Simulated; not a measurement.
# MgO (Fm-3m):V_O, thermodynamic levels from a 54-atom cell, part 2 of 2

Wanted: the transition levels of a vacancy in MgO (Fm-3m), from a cell of 54 host atoms with 1 O taken out.

Place-levels on r2SCAN runs: charge-transition levels and formation energies with image-charge correction and potential alignment at the atomic sites; PAW set soft_1.

So far. Step 3 (place-levels, r2SCAN): Under r2SCAN the gap is 5.68 eV, (+2/+1) 1.63, (+1/0) 3.05, (0/−1) 5.72 (outside the gap) (with band filling) eV.

**5. Levels against the band edges, PBEsol**

Level of this step: place-levels on PBEsol runs: charge-transition levels and formation energies with image-charge correction and potential alignment at the atomic sites; PAW set soft_1.

PBEsol on the same structure is run to see how far the result rests on the functional, though not on the errors that semilocal functionals share; the sampling changes too, to one point at (¼, ¼, ¼), so differences hold both changes.

qm1_M1.pbesol/input.yaml

```yaml
crystal:
  checkpoint: "../qm1_M1.relax.run"
  host: checkpoint
total_charge: -1
basis:
  ecutwfc: 420
  xc_grid: 2
hamiltonian:
  xc: pbesol
  pseudopotentials: { kind: paw, paw: { folder: soft_1 }, xc_functional: pbe }
kpoints:
  mp_grid: { grid: [1, 1, 1], shift: [0.25, 0.25, 0.25] }
magnetization:
  spin_polarized: true
  initial_magnetization: 1
  spin_locking: { lock_magnetization: hard }
scf:
  occupations: { method: fermi_dirac, width: 0.01 }
  max_iter: 100
output:
  forces: true
  eigenvalues: true
  charged_corrections:
    epsilon: 3.24
    static_epsilon: 10.37
    defect_position: [0.5, 0.5, 0.5]
checkpoint:
  write: "../qm1_M1.pbesol.run"
  compress: false
  write_wavefunctions: false
  write_every: 100000
```

It took 19 s on 4 threads of Arm Neoverse V2, shared host; peak memory 1.5 GiB.

levels.pbesol.yaml

```yaml
host:
  run: host.pbesol.run
states: [qm1_M1.pbesol.run, q0.pbesol.run, qp1_M1.pbesol.run, qp2.pbesol.run]
geometry_from:
  qm1_M1.pbesol.run: qm1_M1.relax.run
  q0.pbesol.run: q0.relax.run
  qp1_M1.pbesol.run: qp1_M1.relax.run
  qp2.pbesol.run: qp2.relax.run
chemical_potentials:
  O:
    energy: -558.291301
    dataset: <sha256 of the dataset>
```

Started as:

```console
> dft place-levels levels.pbesol.yaml -- --threads 4 --pin off --max-ram 7536MiB
```

Numbers of over 12 decimals in the logs are rounded to 6 here.

What it wrote:

```text
(+2/+1) 1.224 eV above the valence edge, 3.423 eV under the conduction edge
(+1/0) 2.322 eV above the valence edge, 2.324 eV under the conduction edge
[...]
formation energy of charge +2: +2.775 eV with the Fermi level at the valence edge
formation energy of charge +1: +3.999 eV with the Fermi level at the valence edge
formation energy of charge 0: +6.321 eV with the Fermi level at the valence edge
formation energy of charge -1: +11.007 eV with the Fermi level at the valence edge
  edges by pbesol, gap 4.647 eV; the host is sampled to repeats of 8.93 Å
[... the lines on each state left out ...]
```

Wall time 0.19 s (4 threads).

Under PBEsol the gap is 4.65 eV, (+2/+1) 1.22, (+1/0) 2.32, (0/−1) 4.69 (outside the gap) (with band filling) eV.

**6. What a wrong or other choice does**

The levels are placed again with one choice changed, to see how much they rest on it.

levels.try0.yaml is levels.point.yaml with these lines changed:

```diff
-static_epsilon: 10.37
+static_epsilon: 3.24
```

Started as:

```console
> dft place-levels levels.try0.yaml -- --threads 4 --pin off --max-ram 7536MiB
```

What it wrote:

```text
(+2/+1) 0.511 eV above the valence edge, 5.167 eV under the conduction edge
(+1/0) 2.682 eV above the valence edge, 2.995 eV under the conduction edge
[...]
formation energy of charge +2: +4.192 eV with the Fermi level at the valence edge
formation energy of charge +1: +4.702 eV with the Fermi level at the valence edge
formation energy of charge 0: +7.385 eV with the Fermi level at the valence edge
formation energy of charge -1: +13.103 eV with the Fermi level at the valence edge
vertical -1 to 0: no energy, since no alignment is typed
vertical +1 to 0: no energy, since no alignment is typed
vertical +2 to 0: no energy, since no alignment is typed
  edges by r2scan, gap 5.678 eV; the host is sampled to repeats of 17.85 Å
[... the lines on each state left out ...]
```

Run time: 0.36 s. Hardware: 4 threads of Arm Neoverse V2, shared host.

The change: the electronic dielectric constant for relaxed ions.

Levels in eV above the valence top; the changed ones are not the defect's:

```
           gap (eV)  (+2/+1)  (+1/0)  (0/−1)
  changed      5.68     0.51    2.68    5.72
as set up      5.68     1.63    3.05    5.72
```

The largest shift is 1.12 eV, band-filling terms included.

**7. Another choice**

A choice is tested by changing it alone.

levels.try1.yaml is levels.point.yaml with these lines changed:

```diff
-epsilon: 3.24
-static_epsilon: 10.37
+epsilon: 4.31
+static_epsilon: 13.79
```

Started as:

```console
> dft place-levels levels.try1.yaml -- --threads 4 --pin off --max-ram 7536MiB
```

What it wrote:

```text
(+2/+1) 1.753 eV above the valence edge, 3.924 eV under the conduction edge
(+1/0) 3.097 eV above the valence edge, 2.581 eV under the conduction edge
[...]
formation energy of charge +2: +2.535 eV with the Fermi level at the valence edge
formation energy of charge +1: +4.288 eV with the Fermi level at the valence edge
formation energy of charge 0: +7.385 eV with the Fermi level at the valence edge
formation energy of charge -1: +13.103 eV with the Fermi level at the valence edge
vertical -1 to 0: no energy, since no alignment is typed
vertical +1 to 0: no energy, since no alignment is typed
vertical +2 to 0: no energy, since no alignment is typed
  edges by r2scan, gap 5.678 eV; the host is sampled to repeats of 17.85 Å
[... the lines on each state left out ...]
```

Run time: 0.37 s. Hardware: 4 threads of Arm Neoverse V2, shared host.

The change: dielectric constants a third too high.

Levels in eV above the valence top; the changed ones are not the defect's:

```
           gap (eV)  (+2/+1)  (+1/0)  (0/−1)
  changed      5.68     1.75    3.10    5.72
as set up      5.68     1.63    3.05    5.72
```

The largest shift is 0.13 eV, band-filling terms included.

**8. Cost and result**

Levels between neighbouring charges, in eV above each run's own valence top:

```
                                        gap (eV)  (+2/+1)  (+1/0)  (0/−1)  CPU time a state at this stage (restarts are quicker than cold starts)
            r2SCAN, 2×2×2 shifted mesh      5.68     1.63    3.05    5.72                                                                 5.7 min
PBEsol on r2SCAN structures, (¼, ¼, ¼)      4.65     1.22    2.32    4.69                                                                    54 s
```

**9. Summary of results**

```yaml
gap_of_the_host: 5.68 eV (r2SCAN)
level_plus_2_plus_1: 1.63 eV above the valence top
level_plus_1_over_0: 3.05 eV above the valence top
level_0_minus_1: 5.72 eV above the valence top, past the conduction bottom (6.87 eV above the valence top without the band-filling term)
lowest_of_the_charges_placed_just_above_the_valence_top_0p02_ev: +2
lowest_of_the_charges_placed_just_below_the_conduction_bottom_0p02_ev: 0
lowest_formation_energy_at_mid_gap_of_the_charges_run_elemental_references: 7.17 eV
```

**Reading.** Of the charges placed (−1, 0, +1 and +2), the lowest changes at 1.63 eV (+2/+1) and 3.05 eV (+1/0) above the valence top, in a gap of 5.68 eV. Charges above +2 were not placed, so these runs say nothing of levels that involve them. States placed: +2 at 0 μB; +1 at 1 μB; 0 at 0 μB; −1 at 1 μB. Other spin states or structures, where not listed, weren't placed. The program finds carriers beyond a band edge of the host and adds a band-filling term at charge −1 (-1.15 eV); steps to such a charge show no bound level, and a defect level inside a band would be read the same way. Going from one point at (¼, ¼, ¼) to a 2×2×2 shifted mesh moves the levels that carry no band-filling term by up to 0.21 eV and formation energies against the elements by up to 0.41 eV; band-filling terms, which differ between samplings, are in these energies. The program doubts the alignment of potentials for at least one state, a sign that the cell is small. What this leaves open: the images are only 8.9 Å apart; r2SCAN makes the gap too small and tends to spread out bound carriers; where a gas molecule sets a chemical potential or the host's formation energy, its binding is uncorrected; force components of up to 0.32 eV/Å remain in a run at the final settings.

Comparison with the measured values:

```
                             quantity  measured           PBEsol           r2SCAN
band gap (least gap of the host) (eV)      7.83  4.65 (-3.18 eV)  5.68 (-2.15 eV)
```

Measured values from arxiv:0908.1581 (2009).

How well it matches: For the band gap, of the levels listed nearest comes r2SCAN (-2.15 eV, a clear miss) and farthest PBEsol (-3.18 eV, a clear miss). Local and semilocal functionals usually give gaps below the measured ones. Zero-point and thermal motion shift the measured gap.

[Logs are printed without paths, hosts, clocks, repeated set-up lines and the standing remarks that a program may print on its own settings, such as how far it seeks lower states.]

[Hosts, paths, dates, database ids (printed as entryN), source tags and the programs' standing remarks are cut or masked in the printed files.]

[Where a table of states has a column of steps, it counts the stored structures, which are thinned; the runs took as many ionic steps or more.]

[A defect's name tells the site on which it was built; relaxed atoms can leave that site.]

[For some hosts the program warned that the k-mesh of the response run may be too coarse for force constants and the static dielectric constant; such warnings are not shown here.]
